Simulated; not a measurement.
# Levels of theory for the phonons of BePd (Pm-3m)

Which level is worth its cost for the vibrations of BePd (Pm-3m)?

Method: DFT PBEsol, scalar-relativistic, plane waves, PAW, in the first sound run; inputs show where later runs differ.

**1. Starting point**

The structure is cubic, space group Pm-3m (No. 221). Conventional cell: a = 2.813 Å, b = 2.813 Å, c = 2.813 Å, α = 90.00°, β = 90.00°, γ = 90.00°. Be has 8 Pd at 2.44 Å nearest. Nearest to Pd lie 8 Be at 2.44 Å. Farther neighbours are not listed.

Structure file:

```cif
data_structure
_symmetry_space_group_name_H-M 'Pm-3m'
_symmetry_Int_Tables_number 221
_cell_length_a 2.8130
_cell_length_b 2.8130
_cell_length_c 2.8130
_cell_angle_alpha 90.000
_cell_angle_beta 90.000
_cell_angle_gamma 90.000
_cell_volume 22.26
loop_
_atom_site_label
_atom_site_type_symbol
_atom_site_symmetry_multiplicity
_atom_site_Wyckoff_symbol
_atom_site_fract_x
_atom_site_fract_y
_atom_site_fract_z
_atom_site_occupancy
Be1 Be 1 a 0.00000 0.00000 0.00000 1
Pd1 Pd 1 b 0.50000 0.50000 0.50000 1
```

**2. Relaxation**

The cell and atoms are relaxed, since residual forces and stress would shift the frequencies.

File input.yaml:

```yaml
crystal:
  lattice:
    - [2.813, 0.0, 0.0]
    - [0.0, 2.813, 0.0]
    - [0.0, 0.0, 2.813]
  atoms:
    - { symbol: Be, position: [0.0, 0.0, 0.0] }
    - { symbol: Pd, position: [0.5, 0.5, 0.5] }
kpoints:
  mp_grid: { grid: [14, 14, 14] }
hamiltonian:
  xc: pbesol
scf:
  occupations: { method: gaussian, width: 0.1 }
output:
  forces: true
  stress: true
  eigenvalues: true
relax:
  adjacent_minimum: "off"
  f_tol: 0.005
  max_steps: 80
  cell: { stress_tol: 0.05 }
```

Launch:

```bash
$ dft run input.yaml --threads 4 --pin off --max-ram 7168MiB --backend cpu --events-out ev --progress --plain --runs-dir out
```

Numbers of over 12 decimals in the logs are rounded to 6 here.

The log of the run:

```text
Engine: dft, aarch64-unknown-linux-gnu
Pseudopotentials: kind: paw
Pseudopotential: Be, paw, valence charge 2, recommended cutoff 420 eV (normal), Be.paw
Pseudopotential: Pd, paw, valence charge 18, recommended cutoff 420 eV (normal), Pd.paw
Functional definition: PBEsol
  exchange = pbesol_x
  correlation = pbesol_c
Crystal: 2 atoms, lattice volume = 22.259 Å³
Basis set: ecut = 420 eV, 461 PW (Γ), exchange–correlation on 40×40×40 points (8 copies of the dense FFT grid, shifted against one another)
Bands: 14, of which v1, the nominal top of the filled ones, is band 10 counted from 1 (9 counted from 0)
Symmetry: 48 space group operations
Space group: Pm-3m (ITA 221), of the structure as read, at distance tolerance 2.8e-5 Å
k-points: 120 of 2744
Non-local potential: Be, projectors of the file, l = 0: 2, l = 1: 2, l = 2: 1
Non-local potential: Pd, projectors of the file, l = 0: 2, l = 1: 2, l = 2: 2, l = 3: 1
PAW form: soft (Blöchl's): semilocal exchange-correlation on the pseudo side does not see the compensation charge
PAW frozen core: Be, regenerated for the run's functional, and the local potential with it (the file was generated under x = pbe(κ = 0.804, μ = 0.219515), c = pbe(β = 0.066725))
PAW frozen core: Pd, regenerated for the run's functional, and the local potential with it (the file was generated under x = pbe(κ = 0.804, μ = 0.219515), c = pbe(β = 0.066725))
PAW one-centre angular grid: Be, 110 points (default); XC on 64 Gauss nodes
PAW one-centre angular grid: Pd, 590 points (default); XC on 64 Gauss nodes
Initial density: superposition of atomic densities (neutral atoms: chi_scale 0, normalization atom), corrected by the library's trained network
Initial wavefunctions: pseudopotential atomic-orbital guess
Functional: x = pbesol(κ = 0.804, μ = 0.123457), c = pbesol(β = 0.046)
SCF iter   1: F=—  HF=-6998.249837 eV  |F-HF|=—  |Δ(HF+E_count)|=         —  Δρ=9.17e-3  dr2=1.90e-2  ethr=1.77e-3  ⟨swp⟩=5.0  Hψ=9528  notcnv=0
preconditioner: auto → none  [metal: Δε(μ)=0.006 eV  Ē_g=10.783 eV  σ=0.100 eV  W_gap=0.03  n_scr=6 (ndim 8)  ℏωp=27.3 eV  f_vac=0.000  D(μ)=0.90/eV (n_scr^D=6)  sad-step TF]
SCF iter   2: F=—  HF=-6998.246519 eV  |F-HF|=—  |Δ(HF+E_count)|=   3.32e-3  Δρ=4.77e-3  dr2=5.62e-3  ethr=9.52e-5  ⟨swp⟩=1.0  Hψ=2640  notcnv=0
SCF iter   3: F=—  HF=-6998.245262 eV  |F-HF|=—  |Δ(HF+E_count)|=   1.26e-3  Δρ=2.70e-4  dr2=9.30e-6  ethr=2.81e-5  ⟨swp⟩=2.6  Hψ=2333  notcnv=0
SCF iter   4: F=—  HF=-6998.245237 eV  |F-HF|=—  |Δ(HF+E_count)|=   2.47e-5  Δρ=4.28e-5  dr2=1.05e-7  ethr=4.65e-8  ⟨swp⟩=2.6  Hψ=2838  notcnv=0
iter 5 did not close the SCF: its close was put off for the readings that it lacked (scf_convergence_deferred on its scf_iter line)
SCF iter   5: F=-6998.245237 eV  HF=-6998.245237 eV  |F-HF|=1.74e-10  |Δ(HF+E_count)|=   8.90e-8  Δρ=2.43e-6  dr2=4.83e-10  ethr=5.27e-10  ⟨swp⟩=2.3  Hψ=2508  notcnv=0
SCF iter   6: F=-6998.245237 eV  HF=-6998.245237 eV  |F-HF|=0.00e0  |Δ(HF+E_count)|=  2.54e-10  Δρ=1.15e-7  dr2=9.98e-13  ethr=2.42e-12  ⟨swp⟩=1.4  Hψ=5185  notcnv=0
SCF 1 converged in 6 iterations: F = -6998.245237 eV  dr2 = 9.98e-13
  greatest PAW one-centre occupation: 0.999 electrons in one spin orbital (limit 2), on the Pd atom at site 1 (counted from 0), in its partial waves of l = 0
relax step   1: F+E_penalty+E_count = -6998.24523749 eV  Δ(F+E_penalty+E_count) = +0.000e0 eV  max|allowed force component| = 4.174e-30 eV/Å  Δτ_max = 0.0000 Å  P = -3.038 GPa  Ω = 22.259 Å³  (6 SCF iters, dr2 threshold 1.00e-7 eV, accepted)
Crystal: 2 atoms, lattice volume = 21.828 Å³
Basis set: ecut = 420 eV, 437 PW (Γ), exchange–correlation on 40×40×40 points (8 copies of the dense FFT grid, shifted against one another)
Initial density: handed on by an earlier stage of this run
Initial wavefunctions: those handed on with the density
iter 1 solved again at ethr=4.07e-5 eV; its pass at ethr=3.10e-3 eV (dr2=8.14e-3 eV) is discarded
SCF iter   1: F=—  HF=-6998.250682 eV  |F-HF|=—  |Δ(HF+E_count)|=         —  Δρ=4.86e-3  dr2=7.80e-3  ethr=4.07e-5  ⟨swp⟩=1.0  Hψ=10577  notcnv=0
preconditioner: auto → none  [metal: Δε(μ)=0.006 eV  Ē_g=10.955 eV  σ=0.100 eV  W_gap=0.03  n_scr=6 (ndim 8)  ℏωp=27.5 eV  f_vac=0.000  D(μ)=0.88/eV (n_scr^D=6)]
SCF iter   2: F=—  HF=-6998.248926 eV  |F-HF|=—  |Δ(HF+E_count)|=   1.76e-3  Δρ=1.34e-3  dr2=4.68e-4  ethr=3.90e-5  ⟨swp⟩=1.1  Hψ=1722  notcnv=0
SCF iter   3: F=—  HF=-6998.248774 eV  |F-HF|=—  |Δ(HF+E_count)|=   1.53e-4  Δρ=2.89e-4  dr2=2.20e-5  ethr=2.34e-6  ⟨swp⟩=1.8  Hψ=1949  notcnv=0
SCF iter   4: F=—  HF=-6998.248742 eV  |F-HF|=—  |Δ(HF+E_count)|=   3.16e-5  Δρ=4.08e-5  dr2=1.16e-7  ethr=1.10e-7  ⟨swp⟩=2.1  Hψ=2125  notcnv=0
iter 5 did not close the SCF: its close was put off for the readings that it lacked (scf_convergence_deferred on its scf_iter line)
SCF iter   5: F=-6998.248742 eV  HF=-6998.248742 eV  |F-HF|=1.30e-9  |Δ(HF+E_count)|=   3.57e-8  Δρ=3.40e-6  dr2=1.63e-9  ethr=5.81e-10  ⟨swp⟩=1.6  Hψ=2166  notcnv=0
SCF iter   6: F=-6998.248742 eV  HF=-6998.248742 eV  |F-HF|=1.82e-12  |Δ(HF+E_count)|=  2.71e-10  Δρ=1.81e-7  dr2=2.02e-12  ethr=8.15e-12  ⟨swp⟩=1.3  Hψ=4955  notcnv=0
SCF 2 converged in 6 iterations: F = -6998.248742 eV  dr2 = 2.02e-12
relax step   2: F+E_penalty+E_count = -6998.24874208 eV  Δ(F+E_penalty+E_count) = -3.505e-3 eV  max|allowed force component| = 4.667e-30 eV/Å  Δτ_max = 0.0000 Å  P = +0.585 GPa  Ω = 21.828 Å³  energy of the carried Pulay correction = +1.155e-4 eV  (6 SCF iters, dr2 threshold 2.00e-7 eV, accepted)
Crystal: 2 atoms, lattice volume = 21.897 Å³
iter 1 solved again at ethr=9.35e-7 eV; its pass at ethr=3.10e-3 eV (dr2=1.87e-4 eV) is discarded
SCF iter   1: F=—  HF=-6998.248920 eV  |F-HF|=—  |Δ(HF+E_count)|=         —  Δρ=7.79e-4  dr2=2.02e-4  ethr=9.35e-7  ⟨swp⟩=1.0  Hψ=9006  notcnv=0
preconditioner: auto → none  [metal: Δε(μ)=0.038 eV  Ē_g=10.984 eV  σ=0.100 eV  W_gap=0.21  n_scr=6 (ndim 8)  ℏωp=27.5 eV  f_vac=0.000  D(μ)=0.91/eV (n_scr^D=6)]
SCF iter   2: F=—  HF=-6998.248875 eV  |F-HF|=—  |Δ(HF+E_count)|=   4.55e-5  Δρ=2.17e-4  dr2=1.26e-5  ethr=9.35e-7  ⟨swp⟩=1.2  Hψ=1778  notcnv=0
SCF iter   3: F=—  HF=-6998.248845 eV  |F-HF|=—  |Δ(HF+E_count)|=   2.99e-5  Δρ=4.41e-5  dr2=4.85e-7  ethr=6.32e-8  ⟨swp⟩=1.8  Hψ=1976  notcnv=0
iter 4 did not close the SCF: its close was put off for the readings that it lacked (scf_convergence_deferred on its scf_iter line)
SCF iter   4: F=-6998.248845 eV  HF=-6998.248845 eV  |F-HF|=5.59e-10  |Δ(HF+E_count)|=   1.03e-7  Δρ=6.29e-6  dr2=2.93e-9  ethr=2.42e-9  ⟨swp⟩=2.0  Hψ=2077  notcnv=0
iter 5 did not close the SCF: its close was put off for the readings that it lacked (scf_convergence_deferred on its scf_iter line)
SCF iter   5: F=-6998.248845 eV  HF=-6998.248845 eV  |F-HF|=5.46e-12  |Δ(HF+E_count)|=   1.05e-9  Δρ=3.40e-7  dr2=1.26e-11  ethr=1.46e-11  ⟨swp⟩=1.8  Hψ=2348  notcnv=0
SCF iter   6: F=-6998.248845 eV  HF=-6998.248845 eV  |F-HF|=9.09e-13  |Δ(HF+E_count)|=  9.09e-13  Δρ=2.34e-8  dr2=2.46e-14  ethr=1.00e-12  ⟨swp⟩=1.0  Hψ=3840  notcnv=0
SCF 3 converged in 6 iterations: F = -6998.248845 eV  dr2 = 2.46e-14
relax step   3: F+E_penalty+E_count = -6998.24884457 eV  Δ(F+E_penalty+E_count) = -1.025e-4 eV  max|allowed force component| = 1.058e-29 eV/Å  Δτ_max = 0.0000 Å  P = -0.017 GPa  Ω = 21.897 Å³  energy of the carried Pulay correction = +9.699e-5 eV  (6 SCF iters, dr2 threshold 2.00e-7 eV, accepted)
Initial wavefunctions: pseudopotential atomic-orbital guess (no wavefunctions were taken with the density)
iter 1 solved again at ethr=5.15e-8 eV; its pass at ethr=3.10e-3 eV (dr2=1.03e-5 eV) is discarded
SCF iter   1: F=—  HF=-6998.248775 eV  |F-HF|=—  |Δ(HF+E_count)|=         —  Δρ=2.48e-5  dr2=2.34e-8  ethr=5.15e-8  ⟨swp⟩=2.8  Hψ=13590  notcnv=0
preconditioner: auto → none  [metal: Δε(μ)=0.038 eV  Ē_g=10.978 eV  σ=0.100 eV  W_gap=0.21  n_scr=6 (ndim 8)  ℏωp=27.5 eV  f_vac=0.000  D(μ)=0.90/eV (n_scr^D=6)]
SCF iter   2: F=—  HF=-6998.248748 eV  |F-HF|=—  |Δ(HF+E_count)|=   2.77e-5  Δρ=1.11e-5  dr2=5.20e-9  ethr=1.17e-10  ⟨swp⟩=2.0  Hψ=2869  notcnv=0
SCF iter   3: F=—  HF=-6998.248748 eV  |F-HF|=—  |Δ(HF+E_count)|=   1.46e-9  Δρ=2.25e-6  dr2=4.50e-10  ethr=2.60e-11  ⟨swp⟩=2.2  Hψ=2589  notcnv=0
SCF iter   4: F=—  HF=-6998.248748 eV  |F-HF|=—  |Δ(HF+E_count)|=  3.46e-11  Δρ=4.12e-7  dr2=2.09e-11  ethr=2.25e-12  ⟨swp⟩=3.0  Hψ=2951  notcnv=0
iter 5 did not close the SCF: its close was put off for the readings that it lacked (scf_convergence_deferred on its scf_iter line)
SCF iter   5: F=-6998.248748 eV  HF=-6998.248748 eV  |F-HF|=0.00e0  |Δ(HF+E_count)|=  3.64e-12  Δρ=4.51e-8  dr2=6.79e-13  ethr=1.00e-12  ⟨swp⟩=1.0  Hψ=1680  notcnv=0
iter 6 did not close the SCF: its close was put off for the readings that it lacked (scf_convergence_deferred on its scf_iter line)
SCF iter   6: F=-6998.248748 eV  HF=-6998.248748 eV  |F-HF|=2.73e-12  |Δ(HF+E_count)|=  2.73e-12  Δρ=1.61e-8  dr2=7.86e-14  ethr=1.00e-12  ⟨swp⟩=1.0  Hψ=1680  notcnv=0
iter 7 did not close the SCF: its close was put off for the readings that it lacked (scf_convergence_deferred on its scf_iter line)
SCF iter   7: F=-6998.248748 eV  HF=-6998.248748 eV  |F-HF|=1.82e-12  |Δ(HF+E_count)|=  3.64e-12  Δρ=9.23e-10  dr2=2.19e-16  ethr=1.00e-12  ⟨swp⟩=1.0  Hψ=1680  notcnv=0
iter 8 did not close the SCF: its close was put off for the readings that it lacked (scf_convergence_deferred on its scf_iter line)
SCF iter   8: F=-6998.248748 eV  HF=-6998.248748 eV  |F-HF|=9.09e-13  |Δ(HF+E_count)|=  2.73e-12  Δρ=1.95e-10  dr2=4.28e-18  ethr=1.00e-12  ⟨swp⟩=1.0  Hψ=1680  notcnv=0
SCF iter   9: F=-6998.248748 eV  HF=-6998.248748 eV  |F-HF|=1.82e-12  |Δ(HF+E_count)|=  1.82e-12  Δρ=1.69e-11  dr2=3.22e-20  ethr=1.00e-12  ⟨swp⟩=1.0  Hψ=3840  notcnv=0
SCF 4 converged in 9 iterations: F = -6998.248748 eV  dr2 = 3.22e-20
relax step   4: F+E_penalty+E_count = -6998.24874776 eV  Δ(F+E_penalty+E_count) = +9.681e-5 eV  max|allowed force component| = 2.638e-30 eV/Å  Δτ_max = 0.0000 Å  P = -0.013 GPa  Ω = 21.897 Å³  stress off target by 1.35e-2 GPa  SCF on the basis re-selected at this cell (its energy is not comparable with the rows above)  (9 SCF iters)
basis re-selected at this cell: Δ(F+E_penalty+E_count) = +9.681e-5 eV, ΔP = +0.004 GPa vs the last step (what re-selecting the basis moved, of the pressure what is left beyond the Pulay correction that the steps carried, after the strain that the cell walked since its last selection, with what the two solves' SCF thresholds leave and, on support functions, any second-order correction that the steps lacked; it is no m [...]
SCF converged after 9 iterations
Free energy (F): -6998.248748 eV
Harris-Foulkes:  -6998.248748 eV  (|F-HF|=1.82e-12)
Internal energy: -6998.244225 eV  (E = F + TS)
E sigma→0 (E₀):  -6998.246487 eV
Entropy (-TS):   -0.004522 eV (-2.261 meV/atom)
Fermi energy:    17.163862 eV
--- Per-component energies (eV) ---
  E_band       = -186.232500
  E_kinetic    = 534.558675
  E_local      = -2184.080750  (includes V_loc(G=0)·N_el)
  E_nonlocal   = 221.948480
  E_hartree    = 902.678443
  E_xc         = -188.529723
  E_vxc        = -233.657871  (∫ρ·V_xc dr)
  E_paw        = -3741.519027  (= ΣΔE_a)
  E_vpaw       = -330.358137  (= ΣTr[D̂ρ^β])
  E_aug_tail   = 0.000216  (compensation charges beyond the density's cutoff)
  E_ewald      = -2543.612596
  E_core_change = 0.312055  (= ΣΔE_core)
  E_smearing   = -0.004522  (= −TS)
  E_closure    = 0.000000  (closes the sum)
  Σ components = -6998.248748   (vs F -6998.248748, Δ=0.00e0)
--- Forces (eV/Å), atoms counted from 1 ---
  atom   1  Be     0.00000000    -0.00000000     0.00000000
  atom   2  Pd    -0.00000000     0.00000000    -0.00000000
  max |Σ_I F_I| component: 5.24e-30 eV/Å
--- Stress (GPa, compression-positive) ---
       -0.013467      -0.000000      -0.000000
       -0.000000      -0.013467      -0.000000
       -0.000000      -0.000000      -0.013467
  P = ⅓ Tr σ = -0.0135 GPa (-0.135 kbar)
--- Band table (eV; the first three rows and the last of 120) ---
  k-point 0: bands = [... 6 lower, 11.4332, 14.8010, 14.8010, 14.8010, 22.5570, 22.5570, 22.5570, 31.5393]
  k-point 1: bands = [... 6 lower, 11.4860, 14.6993, 14.6993, 14.8082, 22.1736, 22.7491, 22.7491, 31.3607]
  k-point 2: bands = [... 6 lower, 11.6361, 14.4324, 14.4324, 14.8282, 21.2327, 23.2879, 23.2879, 30.8821]
  k-point 119: bands = [... 6 lower, 10.6291, 15.9416, 15.9416, 21.9762, 22.7693, 22.7693, 22.7693, 23.9993]
--- Relaxed structure (3 steps of the walk, 3 accepted, 1 SCFs on fresh bases) ---
  F+E_penalty+E_count = -6998.24874776 eV   max|allowed force component| = 2.638e-30 eV/Å   (the final SCF, on the basis selected at the relaxed cell)
  cell:  # Å, volume = 21.8965 Å³
    - [2.797639, 0, 0]
    - [0, 2.797639, 0]
    - [0, 0, 2.797639]
  atoms:
    - { symbol: Be, position: [0, 0, 0] }
    - { symbol: Pd, position: [0.5, 0.5, 0.5] }
```

Wall time 2.9 s (4 threads of Arm Neoverse V1, shared host); peak memory 0.33 GiB; 10 s of CPU time.

Relaxation path:

```tsv
step	energy less that of the first step (eV)	largest force component (eV/Å)	pressure (GPa)	volume (Å³)
1	0.0000	0.0000	-3.04	22.26
2	-0.0035	0.0000	0.59	21.83
3	-0.0036	0.0000	-0.02	21.90
4*	-0.0035	0.0000	-0.01	21.90
```

Relaxation steps marked * repeat the geometry before them on a plane-wave basis chosen anew for their cell, so energy and pressure can jump there.

The run keeps the 48 symmetry operations that it works with, so distortions that break them were not tested.

```tsv
conventional cell, symmetrised	before	after	change
a (Å)	2.813	2.798	-0.5 %
b (Å)	2.813	2.798	-0.5 %
c (Å)	2.813	2.798	-0.5 %
volume (Å³/atom)	11.13	10.95	-1.6 %
```

Final coordinates:

```
Be Pd
1.0
     2.79764    0.00000    0.00000
     0.00000    2.79764    0.00000
     0.00000    0.00000    2.79764
Be Pd
1 1
Direct
  0.00000 0.00000 0.00000
  0.50000 0.50000 0.50000
```

Numbers from this step:

| Item | Value |
| --- | --- |
| pressure | -0.01347 GPa |
| volume per atom | 10.95 Å³ |
| gap on the k-mesh | 0 eV |

In this step the volume went from 11.13 to 10.95 Å³/atom.

**3. Relaxing to small forces for the phonons**

Phonons need a cell at rest on their own settings, so the relaxation is repeated with tight tolerances on forces and stress on the k mesh and occupations of the first response run.

File input.yaml:

```yaml
crystal:
  lattice:
    - [2.7976391317, 0.0, 0.0]
    - [0.0, 2.7976391317, 0.0]
    - [0.0, 0.0, 2.7976391317]
  atoms:
    - { symbol: Be, position: [0.0, 0.0, 0.0] }
    - { symbol: Pd, position: [0.5, 0.5, 0.5] }
kpoints:
  mp_grid: { grid: [16, 16, 16] }
hamiltonian:
  xc: pbesol
scf:
  occupations: { method: methfessel_paxton, width: 0.15 }
output:
  forces: true
  stress: true
  eigenvalues: true
relax:
  adjacent_minimum: "off"
  f_tol: 0.001
  max_steps: 60
  cell: { stress_tol: 0.01 }
```

The log of the run:

```text
[...]
Crystal: 2 atoms, lattice volume = 21.897 Å³
Basis set: ecut = 420 eV, 437 PW (Γ), exchange–correlation on 40×40×40 points (8 copies of the dense FFT grid, shifted against one another)
Bands: 14, of which v1, the nominal top of the filled ones, is band 10 counted from 1 (9 counted from 0)
Symmetry: 48 space group operations
[...]
k-points: 165 of 4096
[...]
k-point 164: bands = [... 6 lower, 10.6298, 15.9432, 15.9432, 21.9758, 22.7696, 22.7696, 22.7696, 23.9996]
--- Relaxed structure (1 steps of the walk, 1 accepted, 1 SCFs on fresh bases) ---
[...]
cell:  # Å, volume = 21.8965 Å³
    - [2.7976391317, 0.0, 0.0]
    - [0.0, 2.7976391317, 0.0]
    - [0.0, 0.0, 2.7976391317]
  atoms:
    - { symbol: Be, position: [0.0, 0.0, 0.0] }
    - { symbol: Pd, position: [0.500000, 0.500000, 0.500000] }
[key lines of the parts left out:]
SCF converged after 6 iterations
Free energy (F): -6998.246168 eV
Fermi energy:    17.175831 eV
P = ⅓ Tr σ = -0.0025 GPa (-0.025 kbar)
```

The job ended after 2.1 s (4 threads; peak memory 0.35 GiB).

Little changed from the start: no atom moved by 0.005 Å and no cell edge by 0.1 %.

Numbers from this step:

```
pressure : -0.002519 GPa
```

The forces vanish by symmetry and the pressure is -0.003 GPa, within the tolerances set. The cell now holds 10.95 Å³/atom.

(Continued in part 2 of 3.)

[Logs are printed without paths, hosts, clocks, repeated set-up lines and the standing remarks that a program may print on its own settings, such as how far it seeks lower states.]

[Hosts, paths, dates, database ids (printed as entryN), source tags and the programs' standing remarks are cut or masked in the printed files.]
